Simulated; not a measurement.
# Effective band structure of ZrB2 after a short run at 150 K, part 3 of 4

Wanted: the spectral function A(k,E) of ZrB2 after a short run at 150 K along the parent's path.

DFT, PBE, plane-wave PAW, default files, scalar-relativistic.

So far. Step 2 (Dynamics at 150 K): Mean square displacement at the end: Zr 6.1e-4 Å², B 0.0015 Å².

**3. Effective bands (continued)**

Broadened DOS, unweighted empty DOS against E, zero at the Fermi level; read off at these points:

| E (eV) | broadened DOS, unweighted empty DOS (states/eV/cell) |
| --- | --- |
| -0.93 | 2.2e-5 |
| -0.82 | 1.4e-4 |
| -0.72 | 7.9e-4 |
| -0.53 | 0.0133 |
| -0.42 | 0.0412 |
| -0.33 | 0.107 |
| -0.23 | 0.234 |
| -0.12 | 0.447 |
| -0.03 | 0.760 |
| 0.07 | 1.19 |
| 0.17 | 1.75 |
| 0.28 | 2.45 |
| 0.38 | 3.23 |
| 0.47 | 3.98 |
| 0.57 | 4.58 |
| 0.78 | 5.20 |
| 0.88 | 5.35 |
| 0.97 | 5.56 |
| 1.07 | 5.93 |
| 1.18 | 6.51 |
| 1.38 | 8.09 |
| 1.48 | 8.88 |
| 1.57 | 9.50 |
| 1.68 | 9.90 |
| 1.77 | 10.1 |
| 1.98 | 10.0 |
| 2.08 | 9.83 |
| 2.17 | 9.59 |
| 2.27 | 9.36 |
| 2.38 | 9.27 |
| 2.48 | 9.40 |
| 2.67 | 10.2 |
| 2.77 | 10.5 |
| 2.88 | 10.7 |
| 2.98 | 10.8 |
| 3.08 | 10.9 |
| 3.27 | 11.2 |
| 3.38 | 11.5 |
| 3.48 | 12.0 |

Recipe: projected DOS times atomic cross section and asymmetry factor (unpolarised light, 45° from the beam), occupied states only, Fermi edge at 300 K, a Lorentzian width of 0.05 eV growing by 0.08 eV per eV of binding energy, and a resolution of 0.2 eV. Curves are cut 10 eV under the photon energy, above any shell that the free atom's threshold puts out of reach, or at the lower edge of the window: 11.2 eV at 21.2 eV, 28.9 eV at 60 eV, 28.9 eV at 1486.7 eV, 28.9 eV at 5950 eV and 28.9 eV at 9251.7 eV. A star in tables and legends marks shells that hold the states left over by the projection (0.2 % of the filled ones), a stand-in for orbitals that the files don't project on. Matrix elements of the solid and inelastic losses aren't modelled, nor non-dipole terms, which matter above 3 keV.

How the area divides among the shells (%):

| shell | 21.2 eV | 60 eV | 1486.7 eV | 5950 eV | 9251.7 eV |
| --- | --- | --- | --- | --- | --- |
| B 2s | 3.4 | 16.0 | 1.3 | 0.6 | 0.5 |
| B 2p | 28.4 | 26.8 | 0.1 | 0.0 | 0.0 |
| Zr 4s | 0.0 | 0.0 | 1.5 | 3.0 | 4.0 |
| Zr 4p | 0.0 | 47.2 | 83.9 | 91.8 | 92.0 |
| Zr 4d | 68.1 | 9.5 | 12.5 | 3.5 | 2.2 |

Cross sections used, in Mb an electron:

| shell | 21.2 eV | 60 eV | 1486.7 eV | 5950 eV | 9251.7 eV |
| --- | --- | --- | --- | --- | --- |
| B 2s | 0.80 | 0.29 | 1.4e-4 | 2.1e-6 | 5.0e-7 |
| B 2p | 1.6 | 0.12 | 2.4e-6 | 9.2e-9 | 1.4e-9 |
| Zr 4s | - | - | 0.0025 | 1.7e-4 | 6.3e-5 |
| Zr 4p | - | 0.21 | 0.0024 | 8.2e-5 | 2.3e-5 |
| Zr 4d | 5.5 | 0.081 | 5.6e-4 | 4.9e-6 | 8.7e-7 |

States with weight above 0.08 nearest the zero at Γ of the zone, within the window kept, -9.0 to 2.5 eV (levels that the program groups as degenerate share a row):

```
E (eV)  weight, total
 -2.65           0.09
 -2.62           0.95
 -2.57           0.97
 -2.55           0.92
 -2.31           0.99
```

States with weight above 0.08 nearest the zero at M of the zone, within the window kept, -9.0 to 2.5 eV (levels that the program groups as degenerate share a row):

| E (eV) | weight, total |
| --- | --- |
| -3.04 | 0.49 |
| -3.02 | 0.26 |
| -2.98 | 0.19 |
| -2.68 | 0.41 |
| -2.66 | 0.14 |
| -2.60 | 0.41 |
| 2.15 | 0.09 |
| 2.29 | 0.92 |
| 2.33 | 0.53 |
| 2.39 | 0.37 |

States with weight above 0.08 nearest the zero at K of the zone, within the window kept, -9.0 to 2.5 eV (levels that the program groups as degenerate share a row):

```
E (eV)  weight, total
 -7.76           0.99
 -7.73           0.99
 -6.88           0.83
 -6.85           0.15
 -2.44           0.94
 -2.40           0.97
  1.59           0.96
  1.60           0.96
```

States with weight above 0.08 nearest the zero at A of the zone, within the window kept, -9.0 to 2.5 eV (levels that the program groups as degenerate share a row):

| E (eV) | weight, total |
| --- | --- |
| -6.91 | 0.89 |
| -1.09 | 0.15 |
| -0.95 | 0.84 |
| -0.88 | 0.98 |
| 0.33 | 0.99 |
| 0.38 | 0.98 |
| 0.80 | 0.94 |
| 0.81 | 0.99 |
| 1.79 | 0.15 |
| 1.90 | 0.80 |

The DOS rests on a finite mesh, so a small value at the Fermi level is uncertain. At the Fermi level the DOS is 1.82 states/eV a cell, and on the broadened curves Zr 4d holds 76 % of the total there.

**4. The host crystal**

System of this step: ZrB2. The structure is hexagonal, space group P6/mmm (No. 191). Conventional cell: a = 3.170 Å, b = 3.170 Å, c = 3.533 Å, α = 90.00°, β = 90.00°, γ = 120.00°. Zr has 12 B at 2.54 Å nearest. Nearest to B lie 3 B at 1.83 Å and 6 Zr at 2.54 Å. Farther neighbours are not listed.

The perfect host is the reference for the supercell.

File input.yaml:

```yaml
crystal:
  lattice:
    - [3.17, 0.0, 0.0]
    - [-1.585, 2.74530053, 0.0]
    - [0.0, 0.0, 3.533]
  atoms:
    - { symbol: Zr, position: [0.0, 0.0, 0.0] }
    - { symbol: B, position: [0.6666666667, 0.3333333333, 0.5] }
    - { symbol: B, position: [0.3333333333, 0.6666666667, 0.5] }
kpoints:
  mp_grid: { grid: [18, 18, 12] }
  band_path:
    path:
      - [0.0, 0.0, 0.0]
      - [0.5, 0.0, 0.0]
      - [0.333333, 0.333333, 0.0]
      - [0.0, 0.0, 0.0]
      - [0.0, 0.0, 0.5]
      - [0.5, 0.0, 0.5]
      - [0.333333, 0.333333, 0.5]
    npoints: 11
scf:
  occupations: { method: fermi_dirac, width: 0.05 }
  n_extra_bands: 12
hamiltonian:
  xc: pbe
  pseudopotentials: { kind: paw }
output:
  forces: true
  stress: true
  dos:
    projected: true
    de: 0.05
    e_range: [-30, 12]
    nscf_kmesh: { grid: [24, 24, 16] }
  fatbands: true
```

Launch:

```
$ dft run input.yaml --threads 2 --pin off --max-ram 6144MiB --backend cpu --events-out ev --progress --plain --runs-dir out
```

Numbers of over 12 decimals in the logs are rounded to 6 here.

The log of the run:

```text
[...]
Crystal: 3 atoms, lattice volume = 30.746 Å³
Basis set: ecut = 420 eV, 575 PW (Γ), exchange–correlation on 48×48×48 points (8 copies of the dense FFT grid, shifted against one another)
Bands: 21, of which v1, the nominal top of the filled ones, is band 9 counted from 1 (8 counted from 0)
Symmetry: 24 space group operations
[...]
k-points: 259 of 3888
[...]
SCF iter   1: F=—  HF=-4498.722532 eV  |F-HF|=—  |Δ(HF+E_count)|=         —  Δρ=1.61e-3  dr2=8.25e-4  ethr=1.77e-3  ⟨swp⟩=5.1  Hψ=25079  notcnv=0  defer=467
[...]
SCF iter   6: F=-4498.722294 eV  HF=-4498.722294 eV  |F-HF|=2.65e-8  |Δ(HF+E_count)|=   7.78e-8  Δρ=9.35e-6  dr2=3.65e-8  ethr=5.56e-10  ⟨swp⟩=7.6  Hψ=20802  notcnv=0
SCF 1 converged in 6 iterations: F = -4498.722294 eV  dr2 = 3.65e-8
[...]
SCF converged after 6 iterations
Free energy (F): -4498.722294 eV
[...]
Internal energy: -4498.720310 eV  (E = F + TS)
E sigma→0 (E₀):  -4498.721302 eV
Entropy (-TS):   -0.001984 eV (-0.661 meV/atom)
Fermi energy:    15.844181 eV
[...]
--- Stress (GPa, compression-positive) ---
        0.537834      -0.000000       0.000000
        0.000000       0.537834       0.000000
        0.000000       0.000000       1.209887
  P = ⅓ Tr σ = 0.7619 GPa (7.619 kbar)
--- Band table (eV; the first three rows and the last of 259) ---
  k-point 0: bands = [... 5 lower, 13.1636, 13.1636, 13.2123, 13.4470, 19.1919, 19.1919, 19.9686, 19.9686, ... 8 higher]
  k-point 1: bands = [... 5 lower, 12.4342, 13.2290, 13.2290, 14.1916, 18.6453, 18.6453, 19.7539, 19.7539, ... 8 higher]
  k-point 2: bands = [... 5 lower, 11.5191, 13.4223, 13.4223, 15.0298, 17.8116, 17.8116, 19.1854, 19.1854, ... 8 higher]
  k-point 258: bands = [... 5 lower, 7.0458, 10.8670, 13.1186, 13.1186, 19.8800, 21.8121, 21.8121, 22.3554, ... 8 higher]
```

Wall time 16 s (2 threads of Arm Neoverse N1, shared host); peak memory 0.42 GiB; 32 s of CPU time.

Numbers from this step:

* free energy: -4498.7223 eV
* energy at zero smearing: -4498.7213 eV
* smearing term TS: 0.001984 eV
* Fermi energy: 15.84 eV
* symmetry operations: 24
* pressure: 0.7619 GPa
* DOS at the Fermi level: 0.2637 states/eV/cell

The electronic bands at the labelled points (eV, zero at the Fermi level; # counts the bands kept):

```csv
point,#2,#3,#4,#5,#6,#7,#8,#9
Γ,-2.67,-2.67,-2.62,-2.38,3.36,3.36,4.14,4.14
0.55 of the way,-5.54,-3.41,-2.81,-2.07,2.22,2.69,3.42,3.55
M,-8.55,-3.93,-3.10,-2.72,2.19,2.27,4.89,4.96
0.45 of the way,-8.40,-4.91,-3.63,-0.95,-0.35,3.26,4.49,5.32
K,-7.82,-6.95,-2.49,-2.49,1.53,1.53,3.11,8.47
0.45 of the way,-5.73,-4.12,-3.44,-0.90,0.96,1.25,4.55,5.95
Γ,-2.67,-2.67,-2.62,-2.38,3.36,3.36,4.14,4.14
0.45 of the way,-4.98,-2.19,-2.19,-0.18,1.44,1.44,2.81,2.81
A,-6.99,-1.00,-1.00,0.29,0.29,0.74,0.74,1.79
0.45 of the way,-5.65,-4.42,-3.37,-1.41,2.14,2.45,2.53,3.72
L,-7.03,-4.65,-4.16,-2.04,3.70,4.04,5.26,6.20
0.45 of the way,-7.51,-4.81,-3.67,-2.25,3.82,4.94,5.53,6.21
H,-8.78,-4.96,-2.71,-2.71,4.05,5.98,5.98,6.53
```

Of the projections kept (Zr s, Zr d, B s, B p, not projected), the largest for each band there; the rest of the weight can lie on other orbitals:

```
point        #2         #3         #4         #5         #6         #7         #8         #9
    Γ  B p 0.62   B p 0.62  Zr d 0.87   B p 0.94  Zr d 1.00  Zr d 1.00  Zr d 0.62  Zr d 0.62
    M  B s 0.59  Zr d 0.52   B p 0.98  Zr d 0.87   B p 0.95  Zr d 0.98  Zr d 0.94  Zr d 0.74
    K  B p 0.42   B p 0.73  Zr d 0.54  Zr d 0.54  Zr d 0.78  Zr d 0.78  Zr d 0.80   B p 0.53
    Γ  B p 0.62   B p 0.62  Zr d 0.87   B p 0.94  Zr d 1.00  Zr d 1.00  Zr d 0.62  Zr d 0.62
    A  B p 0.59   B p 0.99   B p 0.99  Zr d 0.71  Zr d 0.71  Zr d 0.99  Zr d 0.99  Zr d 0.86
    L  B p 0.67   B p 0.71  Zr d 0.62   B p 0.91  Zr d 0.87   B s 0.61  Zr d 1.00  Zr d 0.60
```

The DOS has structure finer than the step of the table below, so its rows give means over 1 eV, whole bins alone (the curve runs from -28.7 to 12.0 eV). Peaks (eV: height): total -27.0: 8.63, -26.5: 6.79, -3.3: 3.14, 6.3: 2.00; B 2p -4.6: 1.01, -3.3: 2.02, -2.6: 1.04, 8.4: 0.778; Zr 4d -3.3: 0.908, -2.6: 0.792, 4.7: 1.38, 6.3: 0.843; B 2s -10.7: 0.431, 6.4: 0.373, 8.2: 0.406, 9.9: 0.295; Zr 5s -11.4: 0.0654, -3.3: 0.0569, 8.0: 0.188, 11.9: 0.407.

* holds the states left over by the projection beside any projected weight of its own. The DOS by E, zero at the Fermi level; means over each step; 7 of 8 lines; values in states/eV/cell:

```
E (eV)   total    B 2p    Zr 4d     B 2s    Zr 5s   Zr 5p*    Zr 4s
   -28       0       0        0        0        0        0        0
   -27    4.79   0.162   0.0248   0.0367   0.0177        0  0.00123
   -26    1.21  0.0102  0.00316   4.5e-4  0.00110        0   1.2e-4
   -25       0       0        0        0        0        0        0
   -24       0       0        0        0        0        0        0
   -23       0       0        0        0        0        0        0
   -22       0       0        0        0        0        0        0
   -21       0       0        0        0        0        0        0
   -20       0       0        0        0        0        0        0
   -19       0       0        0        0        0        0        0
   -18       0       0        0        0        0        0        0
   -17       0       0        0        0        0        0        0
   -16       0       0        0        0        0        0        0
   -15       0       0        0        0        0        0        0
   -14       0       0        0        0        0        0        0
   -13  0.0166  4.5e-4   4.2e-4  0.00789  0.00663   1.1e-4  0.00105
   -12   0.198  0.0225  0.00676   0.0966   0.0563  0.00560  0.00978
   -11   0.523   0.101   0.0451    0.277   0.0593   0.0285   0.0128
   -10   0.840   0.230    0.183    0.360   0.0264   0.0304  0.00931
    -9   0.404   0.146   0.0782    0.155  0.00788   0.0124  0.00486
    -8   0.521   0.246   0.0914    0.157  0.00588   0.0155  0.00581
    -7   0.591   0.314    0.105    0.143  0.00671   0.0154  0.00624
    -6   0.637   0.381    0.120   0.0847   0.0228   0.0124   0.0151
    -5    1.10   0.757    0.210   0.0586   0.0307   0.0253   0.0159
    -4    1.43   0.917    0.398   0.0448   0.0298   0.0309  0.00857
    -3    1.91    1.17    0.634   0.0251   0.0214   0.0540  0.00105
    -2    1.24   0.512    0.682  0.00771   0.0108   0.0287        0
    -1   0.494   0.126    0.353  0.00142  0.00641  0.00639        0
     0   0.281  0.0694    0.204   5.9e-4  0.00212  0.00487        0
     1   0.799   0.215    0.550   0.0101  0.00429   0.0193        0
     2    1.23   0.305    0.821   0.0535   0.0103   0.0376        0
     3    1.37   0.259    0.996   0.0546   0.0117   0.0440        0
     4    1.83   0.350     1.27    0.120   0.0204   0.0634        0
     5    1.63   0.294     1.08    0.171   0.0262   0.0580        0
     6    1.62   0.557    0.662    0.261   0.0495   0.0899        0
     7    1.56   0.554    0.449    0.312    0.111    0.137        0
     8    1.69   0.637    0.361    0.376    0.144    0.168        0
     9    1.01   0.388    0.156    0.226   0.0980    0.145        0
    10    1.39   0.484    0.169    0.260    0.144    0.337        0
    11    1.37   0.478    0.112    0.185    0.226    0.372        0
```

Simulated valence spectra by photon energy, shown to 13 eV, since a deeper line would dwarf them at some energies; the 100 % can be that line's tail at the edge; this run's widths, added to any smearing of the DOS itself: Gaussian 0.1 eV, Lorentzian 0.2 eV plus 0.05 an eV of depth. The intensity by binding energy, zero at the Fermi level; values in % of the maximum within 13 eV:

| binding energy (eV) | 21.2 eV | 60 eV | 1486.7 eV | 5414.7 eV |
| --- | --- | --- | --- | --- |
| -1.0 | 1.60 | 1.68 | 3.35 | 4.91 |
| -0.5 | 2.49 | 2.36 | 4.64 | 5.89 |
| 0.0 | 9.29 | 6.85 | 14.9 | 12.3 |
| 0.5 | 18.1 | 12.7 | 28.3 | 20.9 |
| 1.0 | 35.1 | 24.3 | 52.9 | 36.9 |
| 1.5 | 51.6 | 36.9 | 74.9 | 51.4 |
| 2.0 | 69.8 | 54.0 | 93.2 | 63.7 |
| 2.5 | 85.6 | 75.0 | 97.8 | 67.4 |
| 3.0 | 81.2 | 79.1 | 81.5 | 64.5 |
| 3.5 | 93.8 | 94.2 | 94.9 | 91.3 |
| 4.0 | 63.7 | 68.6 | 66.6 | 84.6 |
| 4.5 | 53.9 | 62.8 | 55.9 | 88.5 |
| 5.0 | 43.9 | 54.4 | 47.7 | 90.7 |
| 5.5 | 34.1 | 45.6 | 44.7 | 99.5 |
| 6.0 | 27.0 | 39.4 | 37.7 | 82.9 |
| 6.5 | 23.9 | 38.3 | 33.2 | 67.1 |
| 7.0 | 23.6 | 41.5 | 31.0 | 53.3 |
| 7.5 | 23.9 | 44.5 | 31.9 | 52.7 |
| 8.0 | 20.3 | 39.8 | 29.6 | 51.3 |
| 8.5 | 14.9 | 31.5 | 24.3 | 43.5 |
| 9.0 | 17.2 | 37.8 | 29.7 | 52.0 |
| 9.5 | 23.3 | 52.1 | 41.0 | 68.2 |
| 10.0 | 25.6 | 60.8 | 47.8 | 82.6 |
| 10.5 | 20.0 | 56.7 | 43.8 | 89.4 |
| 11.0 | 11.6 | 42.5 | 35.6 | 88.1 |
| 11.5 | - | 28.3 | 28.0 | 79.5 |
| 12.0 | - | 18.7 | 22.0 | 66.0 |
| 12.5 | - | 11.2 | 15.7 | 46.5 |

Recipe: projected DOS times atomic cross section and asymmetry factor (linear light, 0° from the polarisation), occupied states only, Fermi edge at 77 K, a Lorentzian width of 0.2 eV growing by 0.05 eV per eV of binding energy, and a resolution of 0.1 eV. Curves are cut 10 eV under the photon energy, above any shell that the free atom's threshold puts out of reach, or at the lower edge of the window: 11.2 eV at 21.2 eV, 28.8 eV at 60 eV, 28.8 eV at 1486.7 eV and 28.8 eV at 5414.7 eV. Matrix elements of the solid and inelastic losses aren't modelled, nor non-dipole terms, which matter above 3 keV.

Share of each shell in the spectrum's area (%), by photon energy:

```csv
shell,21.2 eV,60 eV,1486.7 eV,5414.7 eV
Zr 4s,0.0,0.0,1.8,3.9
Zr 4p,0.0,41.0,86.3,91.5
Zr 4d,52.4,12.0,9.6,2.5
B 2s,6.3,20.6,1.6,0.8
B 2p,41.0,26.0,0.0,0.0
```

The DOS rests on a finite mesh, so a small value at the Fermi level is uncertain. At the Fermi level the DOS is 0.26 states/eV a cell, and on the broadened curves Zr 4d holds 73 % of the total there.

(Part 3 of 4 ends here.)

[Logs are printed without paths, hosts, clocks, repeated set-up lines and the standing remarks that a program may print on its own settings, such as how far it seeks lower states.]

[Hosts, paths, dates, database ids (printed as entryN), source tags and the programs' standing remarks are cut or masked in the printed files.]

[Maps of the electrostatic potential energy from the program leave out the sawtooth potential of an applied field or a dipole correction, so their vacuum need not be flat; work functions include it.]
